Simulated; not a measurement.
# Bands by layer and vacuum level of monolayer In3Te4, part 3 of 4

How far below the vacuum do the levels of monolayer In3Te4 lie, and where along the normal do they sit?

DFT, PBEsol, plane-wave PAW, default files, scalar-relativistic (the session's first sound run).

So far, work function, upper face (eV): step 3 (relaxing the atoms) 5.17; step 4 (bands by layer) 5.17.

### 5. With spin–orbit coupling

This step: DFT, PBEsol, plane-wave PAW, default files, with spin-orbit coupling.

Spin–orbit coupling splits and shifts levels of heavy atoms, so the bands are solved again with spinors.

input.yaml

```yaml
crystal:
  lattice:
    - [4.3405758949, -3.0e-10, 0.0]
    - [-2.1702879472, 3.7590489922, 0.0]
    - [0.0, 0.0, 25.6978597092]
  atoms:
    - { symbol: Te, position: [0.6666666667, 0.3333333333, 0.6959313233] }
    - { symbol: In, position: [0.0, 0.0, 0.6414184203] }
    - { symbol: Te, position: [0.3333333333, 0.6666666667, 0.5648971933] }
    - { symbol: In, position: [0.6666666667, 0.3333333333, 0.5] }
    - { symbol: Te, position: [0.0, 0.0, 0.4351028067] }
    - { symbol: In, position: [0.3333333333, 0.6666666667, 0.3585815797] }
    - { symbol: Te, position: [0.6666666667, 0.3333333333, 0.3040686767] }
kpoints:
  mp_grid: { grid: [12, 12, 1] }
  band_path:
    path:
      - [0.3333333333333, 0.3333333333333, 0.0]
      - [0.0, 0.0, 0.0]
      - [0.5, 0.0, 0.0]
      - [0.3333333333333, 0.3333333333333, 0.0]
    npoints: 20
scf:
  occupations: { method: fermi_dirac, width: 0.05 }
  n_extra_bands: 26
hamiltonian:
  xc: pbesol
  pseudopotentials: { kind: paw_fr }
output:
  forces: true
  write_potential: true
  volumetric_format: []
  fatbands: true
magnetization:
  noncollinear: true
  spin_orbit: true
```

Command:

```bash
> dft run input.yaml --threads 2 --pin off --max-ram 6144MiB --backend cpu --events-out ev --progress --plain --runs-dir out
```

Numbers of over 12 decimals in the logs are rounded to 6 here.

Log:

```text
[...]
non-collinear run that drives no moment, with spin-orbit: no starting moment large enough to seed its density (crystal.atoms[].spin), no starting occupations that ask for one, no magnetisation constraint and no magnetic field, so the semilocal B_xc is pinned to zero
Crystal: 7 atoms, lattice volume = 419.298 Å³
Basis set: ecut = 420 eV, 8215 PW (Γ), exchange–correlation on 60×60×360 points (8 copies of the dense FFT grid, shifted against one another)
Bands: 129, of which v1, the nominal top of the filled ones, is band 103 counted from 1 (102 counted from 0)
Symmetry: 12 space group operations + 12 with time reversal
[...]
k-points: 19 of 144
Projection manifold: j_resolved (fully-relativistic pseudo-atomic orbitals)
[...]
SCF iter   1: F=—  HF=-44200.681934 eV  |F-HF|=—  |Δ(HF+E_count)|=         —  Δρ=1.40e-2  dr2=1.40e0  dr2_m=0.00e0 (ungated)  ethr=1.35e-3  |M|=0.00e0 ∫|m|=0.00e0 μB  |m|>n=0.0e0 m-floor=0.0e0 τ_xc=0.0e0  β_m=1.00  ⟨swp⟩=4.9  Hψ=15750  notcnv=0
[...]
spin=Noncollinear: LDOS preconditioning applied to the charge; magnetization (m_x, m_y, m_z) channels mix plain (no charge-response kernel on spin).
SCF iter   2: F=—  HF=-44200.450382 eV  |F-HF|=—  |Δ(HF+E_count)|=   2.32e-1  Δρ=9.52e-3  dr2=4.84e-1  dr2_m=0.00e0 (ungated)  ethr=1.35e-3  |M|=0.00e0 ∫|m|=0.00e0 μB  |m|>n=0.0e0 m-floor=0.0e0 τ_xc=0.0e0  β_m=0.87  ⟨swp⟩=4.6  Hψ=5245  notcnv=0  defer=98
[...]
SCF iter   8: F=-44200.262725 eV  HF=-44200.262725 eV  |F-HF|=3.77e-8  |Δ(HF+E_count)|=   5.43e-7  Δρ=1.79e-6  dr2=9.06e-9  dr2_m=0.00e0 (ungated)  ethr=9.71e-11  |M|=0.00e0 ∫|m|=0.00e0 μB  |m|>n=0.0e0 m-floor=0.0e0 τ_xc=0.0e0  ⟨swp⟩=20.4  Hψ=21424  notcnv=0
SCF 1 converged in 8 iterations: F = -44200.262725 eV  dr2 = 9.06e-9
[...]
WARN: The input density's exchange-correlation potential varies sharply where the density is thin. Do not read a vacuum level from v_tot or v_xc, or from such a field of the output density. On a cell that repeats whose density bears no net charge and no dipole along the vacuum's axis use v_es (v_loc + v_h of the components); under efield.dipole_correction with no amplitude use v_es + v_field, which holds any external [...]
SCF converged after 8 iterations
Magnetization: |M| = 0.0000 μB,  M = (+0.0000, +0.0000, +0.0000) μB
Absolute magnetization: 0.0000 μB (∫|m|)
  site 0: m = (+0.0000, +0.0000, +0.0000) μB, |m| = 0.0000 μB  (R = 1.18 Å)
  site 1: m = (+0.0000, +0.0000, +0.0000) μB, |m| = 0.0000 μB  (R = 1.18 Å)
  site 2: m = (+0.0000, +0.0000, +0.0000) μB, |m| = 0.0000 μB  (R = 1.24 Å)
  site 3: m = (+0.0000, +0.0000, +0.0000) μB, |m| = 0.0000 μB  (R = 1.24 Å)
  site 4: m = (+0.0000, +0.0000, +0.0000) μB, |m| = 0.0000 μB  (R = 1.24 Å)
  site 5: m = (+0.0000, +0.0000, +0.0000) μB, |m| = 0.0000 μB  (R = 1.18 Å)
  site 6: m = (+0.0000, +0.0000, +0.0000) μB, |m| = 0.0000 μB  (R = 1.18 Å)
Free energy (F): -44200.262725 eV
[...]
Internal energy: -44200.250538 eV  (E = F + TS)
E sigma→0 (E₀):  -44200.256631 eV
Entropy (-TS):   -0.012186 eV (-1.741 meV/atom)
Fermi energy:    1.967075 eV
[...]
--- Forces (eV/Å), atoms counted from 1 ---
  atom   1  Te    -0.00000000     0.00000000     0.12128503
  atom   2  In    -0.00000000     0.00000000     0.03464513
  atom   3  Te    -0.00000000     0.00000000     0.06445557
  atom   4  In    -0.00000000    -0.00000000     0.00000000
  atom   5  Te     0.00000000    -0.00000000    -0.06445557
  atom   6  In     0.00000000    -0.00000000    -0.03464513
  atom   7  Te     0.00000000    -0.00000000    -0.12128503
  max |Σ_I F_I| component: 7.95e-19 eV/Å
--- Band table (eV; the first three rows and the last of 19) ---
  k-point 0: bands = [... 99 lower, 1.5559, 1.5809, 1.5809, 2.3615, 2.3615, 3.1571, 3.1571, 3.5175, ... 22 higher]
  k-point 1: bands = [... 99 lower, 1.3893, 1.4375, 1.4375, 2.7416, 2.7416, 3.3768, 3.3768, 3.5222, ... 22 higher]
  k-point 2: bands = [... 99 lower, 1.3307, 1.4459, 1.4459, 2.6341, 2.6341, 3.3577, 3.3577, 3.5368, ... 22 higher]
  k-point 18: bands = [... 99 lower, 0.5051, 0.6601, 0.6601, 2.8474, 2.8474, 2.9302, 2.9302, 3.0004, ... 22 higher]
```

It took 20 min on 2 threads of Arm Neoverse V1, shared host; peak memory 3.7 GiB.

Numbers from this step:

```yaml
free_energy: -44200.2627 eV
energy_at_zero_smearing: -44200.2566 eV
smearing_term_ts: 0.01219 eV
fermi_energy: 1.967 eV
work_function_upper_face: 5.142 eV
work_function_lower_face: 5.142 eV
```

The electronic bands at the labelled points (eV, zero at the Fermi level; # counts the bands kept):

```tsv
point	#17	#18	#19	#20	#21	#22	#23	#24
K	-1.46	-1.46	-1.31	-1.31	0.88	0.88	0.96	0.96
halfway	-1.18	-1.18	-0.53	-0.53	0.74	0.74	0.88	0.88
Γ	-0.41	-0.41	-0.39	-0.39	0.39	0.39	1.19	1.19
halfway	-0.77	-0.77	-0.48	-0.48	-0.12	-0.12	0.99	0.99
M	-1.33	-1.33	-0.99	-0.99	-0.44	-0.44	0.01	0.01
halfway	-1.35	-1.35	-0.77	-0.77	-0.18	-0.18	0.95	0.95
K	-1.46	-1.46	-1.31	-1.31	0.88	0.88	0.96	0.96
```

The two runs compared:

```tsv
quantity	this run	base run	difference
work function, upper face (eV)	5.1418	5.1662	-0.0244
work function, lower face (eV)	5.1418	5.1662	-0.0244
```

Of the bands kept, 2 cross the Fermi level on this path (spinor bands, one electron each).

### 6. Core levels by total-energy differences

This step: DFT, PBEsol, plane-wave PAW, own files, scalar-relativistic.

XPS shifts tell sites apart. Each chosen atom gets a core hole in a self-consistent pass of its own.

input.yaml: that of step 5 with these lines changed.

```diff
@@ -15,15 +15,8 @@
   mp_grid: { grid: [12, 12, 1] }
-  band_path:
-    path:
-      - [0.3333333333333, 0.3333333333333, 0.0]
-      - [0.0, 0.0, 0.0]
-      - [0.5, 0.0, 0.0]
-      - [0.3333333333333, 0.3333333333333, 0.0]
-    npoints: 20
 scf:
   occupations: { method: fermi_dirac, width: 0.05 }
-  n_extra_bands: 26
+  n_extra_bands: 8
 hamiltonian:
   xc: pbesol
-  pseudopotentials: { kind: paw_fr }
+  pseudopotentials: { kind: paw, source: dft }
 output:
@@ -32,5 +25,5 @@
   volumetric_format: []
-  fatbands: true
-magnetization:
-  noncollinear: true
-  spin_orbit: true
+  core_levels:
+    shells: { Te: "3d", In: "3d" }
+    counted_from: fermi_level
+    add_spin: always
```

Log:

```text
[...]
Crystal: 7 atoms, lattice volume = 419.298 Å³
Basis set: ecut = 710 eV, 18063 PW (Γ), exchange–correlation on 80×80×450 points (8 copies of the dense FFT grid, shifted against one another)
Bands: 72, of which v1, the nominal top of the filled ones, is band 64 counted from 1 (63 counted from 0)
Symmetry: 12 space group operations
[...]
k-points: 19 of 144
[...]
SCF iter   8: F=-54301.419524 eV  HF=-54301.419524 eV  |F-HF|=1.35e-8  |Δ(HF+E_count)|=   1.33e-7  Δρ=3.15e-6  dr2=2.06e-8  ethr=7.87e-11  ⟨swp⟩=18.2  Hψ=12911  notcnv=0
SCF 1 converged in 8 iterations: F = -54301.419524 eV  dr2 = 2.06e-8
[...]
── core hole 1/4: 3d of Te 0 ──
── 3d of Te 0: 571.919 eV over the cell without the hole, in 10 iterations ──
── core hole 2/4: 3d of In 1 ──
── 3d of In 1: 443.342 eV over the cell without the hole, in 10 iterations ──
── core hole 3/4: 3d of Te 2 ──
── 3d of Te 2: 572.197 eV over the cell without the hole, in 10 iterations ──
── core hole 4/4: 3d of In 3 ──
── 3d of In 3: 443.348 eV over the cell without the hole, in 10 iterations ──
SCF converged after 8 iterations
Free energy (F): -54301.419524 eV
[...]
Internal energy: -54301.407122 eV  (E = F + TS)
E sigma→0 (E₀):  -54301.413323 eV
Entropy (-TS):   -0.012402 eV (-1.772 meV/atom)
Fermi energy:    2.536322 eV
[...]
--- Forces (eV/Å), atoms counted from 1 ---
  atom   1  Te    -0.00000000    -0.00000000     0.10431421
  atom   2  In    -0.00000000     0.00000000     0.04595623
  atom   3  Te     0.00000000     0.00000000     0.06172972
  atom   4  In     0.00000000    -0.00000000    -0.00000000
  atom   5  Te    -0.00000000    -0.00000000    -0.06172972
  atom   6  In     0.00000000    -0.00000000    -0.04595623
  atom   7  Te     0.00000000     0.00000000    -0.10431421
  max |Σ_I F_I| component: 5.55e-17 eV/Å
--- Band table (eV; the first three rows and the last of 19) ---
  k-point 0: bands = [... 60 lower, 1.8519, 1.8767, 1.8767, 2.8788, 3.7067, 4.0820, 4.2655, 5.2657, ... 4 higher]
  k-point 1: bands = [... 60 lower, 1.7282, 1.8255, 1.9093, 3.2746, 3.9592, 4.0754, 4.6587, 5.1594, ... 4 higher]
  k-point 2: bands = [... 60 lower, 1.6754, 1.7574, 1.9578, 3.2085, 3.9210, 4.0880, 5.2335, 5.7773, ... 4 higher]
  k-point 18: bands = [... 60 lower, 0.9957, 0.9957, 1.2062, 3.4748, 3.4748, 3.5675, 6.5376, 6.5376, ... 4 higher]
--- Core levels from the Fermi level (as output.core_levels.counted_from types it; a hole's nearest image at 4.3 Å) ---
  the holes have spin, as output.core_levels.add_spin types it
  atom         alike  shell      binding/eV   shift/eV difference/eV images/eV   SCF
  Te 0             2     3d         571.919     +0.000       571.919         –    10
  In 1             2     3d         443.342     +0.000       443.342         –    10
  Te 2             2     3d         572.197     +0.278       572.197         –    10
  In 3             1     3d         443.348     +0.006       443.348         –    10
  the dataset of Te with a 3d hole: scattering error 0.002 eV; free atom: Dirac core, large and small components
  the two lines of Te's 3d: 3d3/2 +6.212 eV and 3d5/2 -4.141 eV off its levels, 2 : 3 in strength
  the dataset of In with a 3d hole: scattering error 0.007 eV; free atom: Dirac core, large and small components
  the two lines of In's 3d: 3d3/2 +4.523 eV and 3d5/2 -3.015 eV off its levels, 2 : 3 in strength
```

Elapsed: 12 min, on 2 threads; peak memory 2.4 GiB; 24 min of CPU time.

Numbers from this step:

```
free energy               : -54301.4195 eV
energy at zero smearing   : -54301.4133 eV
smearing term TS          : 0.01240 eV
Fermi energy              : 2.536 eV
work function, upper face : 5.165 eV
work function, lower face : 5.165 eV
```

Levels are total-energy differences with one electron taken from the core. The electron goes to the Fermi level, so the difference is a binding energy from E_F. The hole's nearest image is 4.3 Å away.

```tsv
atom	region	shell	level (eV)	shift (eV)	potential at nucleus, shift (V)	j lines (eV)	doubts
Te1	layer 1	3d	571.92	-0.28	-0.35	578.13 / 567.78	-
In2	layer 2	3d	443.34	-0.01	-0.02	447.86 / 440.33	-
Te3	layer 3	3d	572.20	+0.00	+0.00	578.41 / 568.06	-
In4	middle	3d	443.35	+0.00	+0.00	447.87 / 440.33	-
```

Levels of p, d and f shells are means over their two j lines, weighted by degeneracy; the splitting comes from the atom's own solve. Shifts count from the last listed atom of each element. A higher potential at the nucleus binds core electrons more tightly, so that column is a rough initial-state shift.

The Te 3d5/2 lines of the listed atoms alone (other atoms of the cell aren't counted), as Gaussians 0.3 eV wide, no depth weighting. The intensity by Te 3d5/2 level; read off at these points:

```tsv
Te 3d5/2 level (eV)	intensity (%)
567.2	0.00319
567.4	1.12
567.6	34.0
567.8	99.2
568.0	99.9
568.2	47.0
568.4	2.30
568.6	0.00974
```

The In 3d lines of the listed atoms alone (other atoms of the cell aren't counted), as Gaussians 0.5 eV wide, no depth weighting. Table of intensity by In 3d level; read off at these points:

```tsv
In 3d level (eV)	intensity (%)
439.250	2.7e-4
439.500	0.0516
439.750	2.43
440.000	30.2
440.250	92.9
440.327	100.0
440.500	72.5
440.750	14.3
441.000	0.710
441.250	0.00862
441.500	0
441.750	0
442.000	0
442.250	0
442.500	0
442.750	0
443.000	0
443.250	0
443.500	0
443.750	0
444.000	0
444.250	0
444.500	0
444.750	0
445.000	0
445.250	0
445.500	0
445.750	0
446.000	0
446.250	0
446.500	0
446.750	0
447.000	0.0169
447.250	0.977
447.500	15.0
447.750	57.0
447.871	66.7
448.000	54.9
448.250	13.4
448.500	0.817
448.750	0.0123
449.000	0
```

### 7. Spin texture

This step: DFT, PBEsol, plane-wave PAW, default files, with spin-orbit coupling.

Spinor states on a small grid round the zone centre. With an inversion centre and no moments every level is a pair of opposite spins, so no net spin is expected.

input.yaml: that of step 6 with these lines changed.

```diff
@@ -15,8 +15,20 @@
   mp_grid: { grid: [12, 12, 1] }
+  band_path:
+    path:
+      - [-0.172706, -0.0632148, 0.0]
+      - [-0.1295295, -0.084803, 0.0]
+      - [-0.086353, -0.1063913, 0.0]
+      - [-0.0431765, -0.1279796, 0.0]
+      - [0.0, -0.1495678, 0.0]
+      - [0.0431765, -0.1711561, 0.0]
+      # [... 73 more points ...]
+      - [0.1295295, 0.084803, 0.0]
+      - [0.172706, 0.0632148, 0.0]
+    npoints: 1
 scf:
   occupations: { method: fermi_dirac, width: 0.05 }
-  n_extra_bands: 8
+  n_extra_bands: 26
 hamiltonian:
   xc: pbesol
-  pseudopotentials: { kind: paw, source: dft }
+  pseudopotentials: { kind: paw_fr }
 output:
@@ -25,5 +37,5 @@
   volumetric_format: []
-  core_levels:
-    shells: { Te: "3d", In: "3d" }
-    counted_from: fermi_level
-    add_spin: always
+  fatbands: true
+magnetization:
+  noncollinear: true
+  spin_orbit: true
```

Log:

```text
[...]
Crystal: 7 atoms, lattice volume = 419.298 Å³
Basis set: ecut = 420 eV, 8215 PW (Γ), exchange–correlation on 60×60×360 points (8 copies of the dense FFT grid, shifted against one another)
Bands: 129, of which v1, the nominal top of the filled ones, is band 103 counted from 1 (102 counted from 0)
Symmetry: 12 space group operations + 12 with time reversal
[...]
k-points: 19 of 144
Projection manifold: j_resolved (fully-relativistic pseudo-atomic orbitals)
[...]
SCF iter   8: F=-44200.262725 eV  HF=-44200.262725 eV  |F-HF|=3.77e-8  |Δ(HF+E_count)|=   5.43e-7  Δρ=1.79e-6  dr2=9.06e-9  dr2_m=0.00e0 (ungated)  ethr=9.71e-11  |M|=0.00e0 ∫|m|=0.00e0 μB  |m|>n=0.0e0 m-floor=0.0e0 τ_xc=0.0e0  ⟨swp⟩=20.4  Hψ=21424  notcnv=0
SCF 1 converged in 8 iterations: F = -44200.262725 eV  dr2 = 9.06e-9
[...]
SCF converged after 8 iterations
Magnetization: |M| = 0.0000 μB,  M = (+0.0000, +0.0000, +0.0000) μB
Absolute magnetization: 0.0000 μB (∫|m|)
  site 0: m = (+0.0000, +0.0000, +0.0000) μB, |m| = 0.0000 μB  (R = 1.18 Å)
  site 1: m = (+0.0000, +0.0000, +0.0000) μB, |m| = 0.0000 μB  (R = 1.18 Å)
  site 2: m = (+0.0000, +0.0000, +0.0000) μB, |m| = 0.0000 μB  (R = 1.24 Å)
  site 3: m = (+0.0000, +0.0000, +0.0000) μB, |m| = 0.0000 μB  (R = 1.24 Å)
  site 4: m = (+0.0000, +0.0000, +0.0000) μB, |m| = 0.0000 μB  (R = 1.24 Å)
  site 5: m = (+0.0000, +0.0000, +0.0000) μB, |m| = 0.0000 μB  (R = 1.18 Å)
  site 6: m = (+0.0000, +0.0000, +0.0000) μB, |m| = 0.0000 μB  (R = 1.18 Å)
Free energy (F): -44200.262725 eV
[...]
Internal energy: -44200.250538 eV  (E = F + TS)
E sigma→0 (E₀):  -44200.256631 eV
Entropy (-TS):   -0.012186 eV (-1.741 meV/atom)
Fermi energy:    1.967075 eV
[...]
--- Forces (eV/Å), atoms counted from 1 ---
  atom   1  Te    -0.00000000     0.00000000     0.12128503
  atom   2  In    -0.00000000     0.00000000     0.03464513
  atom   3  Te    -0.00000000     0.00000000     0.06445557
  atom   4  In    -0.00000000    -0.00000000     0.00000000
  atom   5  Te     0.00000000    -0.00000000    -0.06445557
  atom   6  In     0.00000000    -0.00000000    -0.03464513
  atom   7  Te     0.00000000    -0.00000000    -0.12128503
  max |Σ_I F_I| component: 7.95e-19 eV/Å
--- Band table (eV; the first three rows and the last of 19) ---
  k-point 0: bands = [... 99 lower, 1.5559, 1.5809, 1.5809, 2.3615, 2.3615, 3.1571, 3.1571, 3.5175, ... 22 higher]
  k-point 1: bands = [... 99 lower, 1.3893, 1.4375, 1.4375, 2.7416, 2.7416, 3.3768, 3.3768, 3.5222, ... 22 higher]
  k-point 2: bands = [... 99 lower, 1.3307, 1.4459, 1.4459, 2.6341, 2.6341, 3.3577, 3.3577, 3.5368, ... 22 higher]
  k-point 18: bands = [... 99 lower, 0.5051, 0.6601, 0.6601, 2.8474, 2.8474, 2.9302, 2.9302, 3.0004, ... 22 higher]
```

Run time: 25 min. Hardware: 2 threads; peak memory 4.4 GiB; 49 min of CPU time.

This step gave:

| Property | Result |
| --- | --- |
| free energy | -44200.2627 eV |
| energy at zero smearing | -44200.2566 eV |
| smearing term TS | 0.01219 eV |
| Fermi energy | 1.967 eV |
| work function, upper face | 5.142 eV |
| work function, lower face | 5.142 eV |

The spin that the program lists for each member of a degenerate pair is arbitrary, and the pair's sum vanishes, so no texture is drawn.

[end of part 3 of 4]

[Logs are printed without paths, hosts, clocks, repeated set-up lines and the standing remarks that a program may print on its own settings, such as how far it seeks lower states.]

[Hosts, paths, dates, database ids (printed as entryN), source tags and the programs' standing remarks are cut or masked in the printed files.]

[Maps of the electrostatic potential energy from the program leave out the sawtooth potential of an applied field or a dipole correction, so their vacuum need not be flat; work functions include it.]
